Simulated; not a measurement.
# Cd_S (−1) in a 72-atom cell of CdS (P6_3mc), part 2 of 2

Aim: the structure, spin and electronic states of Cd_S in CdS (P6_3mc) with charge −1. The model is a cell of 72 host atoms with 1 S taken out and 1 Cd put in.

Plane-wave PAW DFT, r2SCAN and PBEsol; relaxation and single points of a defect supercell at fixed charge in a uniform background.

So far. Step 3 (Levels and charges at this geometry): Under r2SCAN at the first k-point of a 2×2×2 shifted mesh, the highest filled state is spin up, spread over 8 of 72 atoms, and the lowest empty one, 0.55 eV above it, is spin down, spread over 11 of 72 atoms.

## 3. Levels and charges at this geometry (continued)

Level of this step: plane-wave PAW DFT, r2SCAN; single point of a charged defect supercell on the structure relaxed with r2SCAN; PAW set soft_1.

Isotropic hyperfine couplings from the contact spin densities (Fermi contact term with core polarisation, no dipolar part), the largest:

```
atom  isotope  distance from the centre (Å)  contact spin density (e/Å³)  A (MHz)
Cd30    111Cd                          2.85                         14.0  -1971.3
Cd33    111Cd                          3.01                         9.76  -1376.3
Cd35    111Cd                          0.54                        -1.67    235.8
Cd34    111Cd                          6.52                        0.489    -69.0
Cd58    111Cd                          6.56                        0.421    -59.4
Cd29    111Cd                          5.96                        0.321    -45.3
Cd22    111Cd                          6.30                        0.310    -43.7
Cd46    111Cd                          6.38                        0.299    -42.1
 S32      33S                          4.28                        0.803     40.8
Cd38    111Cd                          2.42                        0.256    -36.2
```

## 4. Levels and charges at this geometry, PBEsol

PBEsol on the same structure is run to see how far the result rests on the functional, though not on the errors that semilocal functionals share; the sampling changes too, to one point at (¼, ¼, ¼), so differences hold both changes. This run also reports how far each state near the gap is spread, and the spin density at the nuclei.

The sampling is now one point at (¼, ¼, ¼).

qm1_M1.pbesol/input.yaml

```yaml
crystal:
  checkpoint: "../qm1_M1.relax.run"
  host: checkpoint
total_charge: -1
basis:
  ecutwfc: 420
  xc_grid: 2
hamiltonian:
  xc: pbesol
  pseudopotentials: { kind: paw, paw: { folder: soft_1 }, xc_functional: pbe }
kpoints:
  mp_grid: { grid: [1, 1, 1], shift: [0.25, 0.25, 0.25] }
magnetization:
  spin_polarized: true
  initial_magnetization: 1
  spin_locking: { lock_magnetization: hard }
scf:
  occupations: { method: fermi_dirac, width: 0.01 }
  max_iter: 80
output:
  forces: true
  eigenvalues: true
  charged_corrections:
    epsilon: [6.29, 6.29, 6.38]
    static_epsilon: [9.82, 9.82, 10.49]
    defect_position: [0.555556, 0.444444, 0.438447]
  eigenstates: { localisation: true }
  populations: true
  efg: {}
checkpoint:
  write: "../qm1_M1.pbesol.run"
  compress: false
  write_wavefunctions: false
  write_every: 100000
```

Launch:

```sh
> dft run input.yaml --threads 32 --pin off --max-ram 56524MiB --backend cuda --events-out ev --progress --plain --runs-dir out --max-vram 78GiB
```

The log of the run:

```text
[...]
Crystal: 72 atoms, lattice volume = 1829.073 Å³
Basis set: ecut = 420 eV, 35769 PW (Γ), exchange–correlation on 180×180×192 points (8 copies of the dense FFT grid, shifted against one another)
[...]
spin=Collinear: Resta preconditioning applied to the charge; magnetization (m = ρ↑ − ρ↓) channel mixes plain (no charge-response kernel on spin).
SCF iter   2: F=—  HF=-333819.586585 eV  |F-HF|=—  |Δ(HF+E_count)|=    2.06e0  Δρ=8.50e-3 (↑8.50e-3 ↓8.37e-3)  dr2=8.22e0  dr2_m=1.62e-2  M=1.000 μB ∫|m|=1.041 μB  β_m=0.64  ethr=1.76e-3  ⟨swp⟩=3.5  H [...]
[...]
SCF iter   4: F=—  HF=-333818.010802 eV  |F-HF|=—  |Δ(HF+E_count)|=   4.82e-4  Δρ=5.42e-4 (↑5.42e-4 ↓5.37e-4)  dr2=3.32e-2  dr2_m=3.01e-5  M=1.000 μB ∫|m|=1.076 μB  β_m=0.75  ethr=2.28e-5  ⟨swp⟩=3.0   [...]
SCF iter   5: F=—  HF=-333818.031661 eV  |F-HF|=—  |Δ(HF+E_count)|=   2.09e-2  Δρ=2.07e-4 (↑2.07e-4 ↓2.02e-4)  dr2=4.88e-3  dr2_m=4.65e-6  M=1.000 μB ∫|m|=1.079 μB  β_m=0.88  ethr=3.49e-6  ⟨swp⟩=2.0   [...]
[...]
SCF 1 converged in 11 iterations: F = -333818.050668 eV  dr2 = 3.45e-8
[...]
SCF converged after 11 iterations
[...]
--- Löwdin populations: 72 sites ---
[...]
spilling = 0.008480 (of n_electrons = 951.000000)
[...]
```

It took 6.2 s on 1 × NVIDIA GB200 with 32 threads of Arm Neoverse V2, shared host; peak memory 2.2 GiB; 75 s of CPU time.

Under PBEsol at one point at (¼, ¼, ¼) the largest force component on this structure is 0.09 eV/Å.

Under PBEsol at one point at (¼, ¼, ¼), the highest filled state is spin up, spread over 10 of 72 atoms, and the lowest empty one, 0.30 eV above it, is spin down, spread over 12 of 72 atoms.

The largest moments in the atoms' spheres: Cd35 0.06, Cd33 0.05, Cd30 0.05, S60 0.04, S32 0.03, S36 0.03 μB.

Contact couplings A = (2/3) μ0 ge μB gN μN ρs / (2S h), for each element's most abundant magnetic isotope:

```
atom  isotope  distance from the centre (Å)  contact spin density (e/Å³)  A (MHz)
Cd30    111Cd                          2.85                         11.5  -1618.7
Cd33    111Cd                          3.01                         9.94  -1402.2
Cd22    111Cd                          6.30                        0.848   -119.6
Cd38    111Cd                          2.42                        0.762   -107.6
Cd35    111Cd                          0.54                       -0.746    105.3
```

From the caveats of place-levels on the r2SCAN run of this state at a 2×2×2 shifted mesh, each cut to its opening words:

- charge −1 (1 μB): a band-filling correction moves a carrier to the host's band edge, which changes its energy by -0.386 eV
- charge −1 (1 μB): its displacements don't fall off away from the defect: farther atoms stand 0.061 Å off the host's places
- charge −1 (1 μB): flagged: stability check not made

## 5. What came out

* charge: −1
* total moment: 1.00 μB, locked in the input
* energy gained in the first finished relaxation of this state as set up: 1.39 eV, from the randomly displaced start
* largest displacement from the ideal sites (r2SCAN): 0.80 Å
* neighbours of Cd35 (r2SCAN): Cd 2.65, Cd 2.66, Cd 2.77, Cd 2.78, S 3.84, S 3.92 Å
* move of Cd35 off its site: 0.54 Å
* highest filled state at the first k-point (r2SCAN, 2×2×2 shifted mesh): spin up, spread over 8 of 72 atoms
* lowest empty state at the first k-point (r2SCAN, 2×2×2 shifted mesh): 0.55 eV above it, spin down, spread over 11 of 72 atoms
* highest filled state at the first k-point (PBEsol, one point at (¼, ¼, ¼)): spin up, spread over 10 of 72 atoms
* lowest empty state at the first k-point (PBEsol, one point at (¼, ¼, ¼)): 0.30 eV above it, spin down, spread over 12 of 72 atoms

In words: At charge −1 the cell relaxes by 1.39 eV from its start (a figure that depends in part on that start) in its first finished relaxation; after the last one (r2SCAN) atoms stand up to 0.80 Å from the ideal sites; at the first k-point (r2SCAN, 2×2×2 shifted mesh) the highest filled state is spread over 8 of 72 atoms and the lowest empty one lies 0.55 eV above it. place-levels (r2SCAN) holds charge −1 at 1 μB, and puts (0/−1) at 1.91 eV (with band filling) and (−1/−2) at 2.01 eV (with band filling) above the valence top, with a gap of 1.63 eV. The energy fell by 1.391 eV from the randomly displaced start; against the sites as typed, Cd62 ends farthest off, by 0.80 Å, once the mean shift is taken out. Against a neutral run at the same places, place-levels reads the difference in charge as narrow (1.66 Å where it is widest against the cell, wide from 1.87 Å); the carrier so read can be that of either run. Under r2SCAN at a 2×2×2 shifted mesh, the place-levels run that reads this state adds a band-filling term of -0.39 eV, which it does where it finds carriers beyond a band edge of the host. Under PBEsol at one point at (¼, ¼, ¼), the place-levels run that reads this state adds a band-filling term of -0.79 eV, which it does where it finds carriers beyond a band edge of the host. What this leaves open (r2SCAN results): r2SCAN makes the gap too small and tends to spread out bound carriers; spin–orbit coupling, which can matter with heavy atoms, is left out.

[Logs are printed without paths, hosts, clocks, repeated set-up lines and the standing remarks that a program may print on its own settings, such as how far it seeks lower states.]

[Hosts, paths, dates, database ids (printed as entryN), source tags and the programs' standing remarks are cut or masked in the printed files.]

[A defect's name tells the site on which it was built; relaxed atoms can leave that site.]

[For some hosts the program warned that the k-mesh of the response run may be too coarse for force constants and the static dielectric constant; such warnings are not shown here.]
